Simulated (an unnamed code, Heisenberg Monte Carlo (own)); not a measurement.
**Ba3Mn2O8: the spin model worked by hand**

Task: from a short table of exchange couplings for Ba3Mn2O8, derive the molecular field and what follows from it.

Method: PBE with U = 4 eV on Mn d; plane-wave spin-polarised DFT, collinear, default PAW files, exchange couplings from one run's states, in the unnamed code.

In doubt: couplings from runs with rigid moments are approximate, which bears on exchange couplings and what follows from them.

### Step 1. Starting point

Symmetry: R-3m, No. 166, trigonal system. The conventional cell has a = 5.711 Å, b = 5.711 Å, c = 21.444 Å, α = 90.00°, β = 90.00°, γ = 120.00°. Nearest to Ba lie 12 O at 2.76 to 3.30 Å. Nearest to Ba lie 10 O at 2.62 to 2.91 Å. Nearest to Mn lie 4 O at 1.67 to 1.71 Å. Nearest to O lie 1 Mn at 1.71 Å and 4 Ba at 2.76 to 2.91 Å. Nearest to O lie 1 Mn at 1.67 Å and 4 Ba at 2.62 to 3.30 Å. Farther neighbours and most contacts between anions are not listed.

### Step 2. What the run gave

Contents of input.yaml:

```yaml
crystal:
  lattice:
    - [2.855364, 1.648545174, 7.1479433333]
    - [-2.855364, 1.648545174, 7.1479433333]
    - [0.0, -3.2970903481, 7.1479433333]
  atoms:
    - { symbol: Ba, position: [0.0, 0.0, 0.0] }
    - { symbol: Ba, position: [0.20692, 0.20692, 0.20692] }
    - { symbol: Ba, position: [0.79308, 0.79308, 0.79308] }
    - { symbol: Mn, position: [0.40708, 0.40708, 0.40708], spin: 1.6 }
    - { symbol: Mn, position: [0.59292, 0.59292, 0.59292], spin: -1.6 }
    - { symbol: O, position: [0.72713, 0.72713, 0.24188] }
    - { symbol: O, position: [0.24188, 0.72713, 0.72713] }
    - { symbol: O, position: [0.72713, 0.24188, 0.72713] }
    - { symbol: O, position: [0.75812, 0.27287, 0.27287] }
    - { symbol: O, position: [0.27287, 0.27287, 0.75812] }
    - { symbol: O, position: [0.27287, 0.75812, 0.27287] }
    - { symbol: O, position: [0.32914, 0.32914, 0.32914] }
    - { symbol: O, position: [0.67086, 0.67086, 0.67086] }
magnetization:
  spin_polarized: true
kpoints:
  mp_grid: { grid: [6, 6, 6] }
  band_path:
    path:
      - [0.0, 0.0, 0.0]
      - [-0.5, -0.5, -0.5]
      - [-0.5, -0.2021274434, -0.7978725566]
      - [-0.2021274434, 0.2021274434, -0.5]
      - [0.0, 0.0, -0.5]
      - [0.0, 0.0, 0.0]
      - [0.0, 0.3510637217, -0.3510637217]
    npoints: 11
hamiltonian:
  xc: pbe
  hubbard:
    sites: [{ species: Mn, l: d, u_eff: 4.0, starting_ns: occupation_matrices }]
scf:
  occupations: { method: fermi_dirac, width: 0.05 }
  lower_state_search: "off"
output:
  write_bands: true
  eigenstates:
    nscf_kmesh: { grid: [6, 6, 6] }
    top_band: c81
    exchange_couplings: { magnetic: [{ species: Mn }], moments: rigid }
checkpoint:
  read: ground.run
```

The run is started by

```bash
> dft run input.yaml --threads 4 --pin off --max-ram 15360MiB --backend cpu --events-out ev --progress --plain --runs-dir out
```

Numbers of over 12 decimals in the logs are rounded to 6 here.

Output:

```text
[...]
k-point 1 ↑: bands = [... 50 lower, 6.8489, 6.9416, 7.8956, 7.9960, 10.5113, 10.5918, 10.6418, 11.0849, ... 11 higher]
  k-point 2 ↑: bands = [... 50 lower, 6.8644, 6.8960, 7.8305, 8.0927, 10.2049, 10.5418, 10.5610, 11.0252, ... 11 higher]
  k-point 31 ↓: bands = [... 50 lower, 7.0985, 7.0985, 7.9173, 7.9173, 10.2268, 10.7003, 10.7003, 11.0849, ... 11 higher]
Occupation matrices written to <dir>
[key lines of the parts left out:]
SCF converged after 17 iterations
Magnetization: 0.0000 μB (54.0000 up, 54.0000 down)
Free energy (F): -30188.899840 eV
Fermi energy:    9.080793 eV
```

Run time: 3.2 min. Hardware: 4 threads of Arm Neoverse V1, shared host; peak memory 1.8 GiB; 13 min of CPU time.

This run about the antiferromagnetic state, at rigid moments, gave the couplings below. The convention is E = −Σ J_ij e_i·e_j over ordered pairs of unit vectors, so every pair counts twice and J > 0 favours parallel moments. The Mn atoms that carry the moments see the same couplings, so one of them stands for all; s is +1 for neighbours whose moment is parallel in this state and −1 for opposed ones.

| distance (Å) | neighbours z | s | J (meV) |
| --- | --- | --- | --- |
| 3.99 | 1 | -1 | -0.782 |
| 4.57 | 3 | -1 | -0.106 |
| 5.71 | 6 | +1 | -0.00699 |
| 6.96 | 6 | -1 | -0.0263 |
| 7.31 | 3 | -1 | 0.0222 |
| 7.87 | 6 | +1 | -0.0118 |

Shells beyond 7.87 Å are left out: from this cut on the running sum stays, over the next shells, within 2.5 % of the sum out to 11.4 Å, so closeness to the program's value is partly built in; the exercise shows the formula.

### Step 3. Mean-field temperature

In mean field each spin sees h = 2 J₀ m along its own direction, with J₀ = Σ z s J (the 2 comes from counting each pair twice). For classical unit spins m = coth x − 1/x with x = h/k_BT, which is x/3 for small x, so order sets in at k_BT = 2 J₀/3.

| distance (Å) | z × s × J | term (meV) | running J₀ (meV) | 2 J₀/3k_B (K) |
| --- | --- | --- | --- | --- |
| 3.99 | 1 × (-1) × (-0.782) | 0.782 | 0.782 | 6.05 |
| 4.57 | 3 × (-1) × (-0.106) | 0.318 | 1.1 | 8.51 |
| 5.71 | 6 × (+1) × (-0.00699) | -0.0419 | 1.06 | 8.19 |
| 6.96 | 6 × (-1) × (-0.0263) | 0.158 | 1.22 | 9.41 |
| 7.31 | 3 × (-1) × (0.0222) | -0.0666 | 1.15 | 8.89 |
| 7.87 | 6 × (+1) × (-0.0118) | -0.0708 | 1.08 | 8.34 |

With k_B = 0.08617 meV/K: T = 2 × 1.078 / (3 × 0.08617) = 8.34 K. The program, summing all shells, gives 8.43 K.

### Step 4. Summary of results

| Quantity | Value |
| --- | --- |
| J₀ from the table | 1.08 meV |
| mean-field temperature by hand | 8.34 K |
| mean-field temperature of the program | 8.43 K |

What this shows: The table gives J₀ = 1.08 meV and a mean-field temperature of 8.34 K, 1.0 % from the program's value. Summed by distance, the neighbours at 3.99 Å support the order most, with 0.782 meV. The negative terms, 3 of 6, work against the order and lower J₀ by 0.179 meV together. Fluctuations lower the estimate: 2.72 K by Tyablikov, 3.18 K by Monte Carlo (own code), smoothed heat-capacity peak and 3.65 K by its susceptibility peak, against 8.43 K in mean field.

To bear in mind: This exercise is set only for crystals whose listed pairs give the program's mean-field value within 4 %, so that agreement is no test of the method. Temperatures are for classical spins of fixed length. Couplings at rigid moments can miss size and sign. Moments collapsed or turned in other starts, so a Heisenberg model is a rough guide here. The cell is a database entry; whether it is the phase that this substance takes at low temperature was not checked, so the results belong to this structure alone. The program's own search for lower states was off in the run that this rests on.

[Logs and program files are shortened in this print: banners, set-up blocks, solver, clock and traceback lines can be left out without a mark of their own.]

[Logs are printed without paths, hosts, clocks, repeated set-up lines and the standing remarks that a program may print on its own settings, such as how far it seeks lower states.]

[Hosts, paths, dates, database ids (printed as entryN), source tags and the programs' standing remarks are cut or masked in the printed files.]

[Where a cell is said to come from a database of computed structures, the database is the Materials Project.]
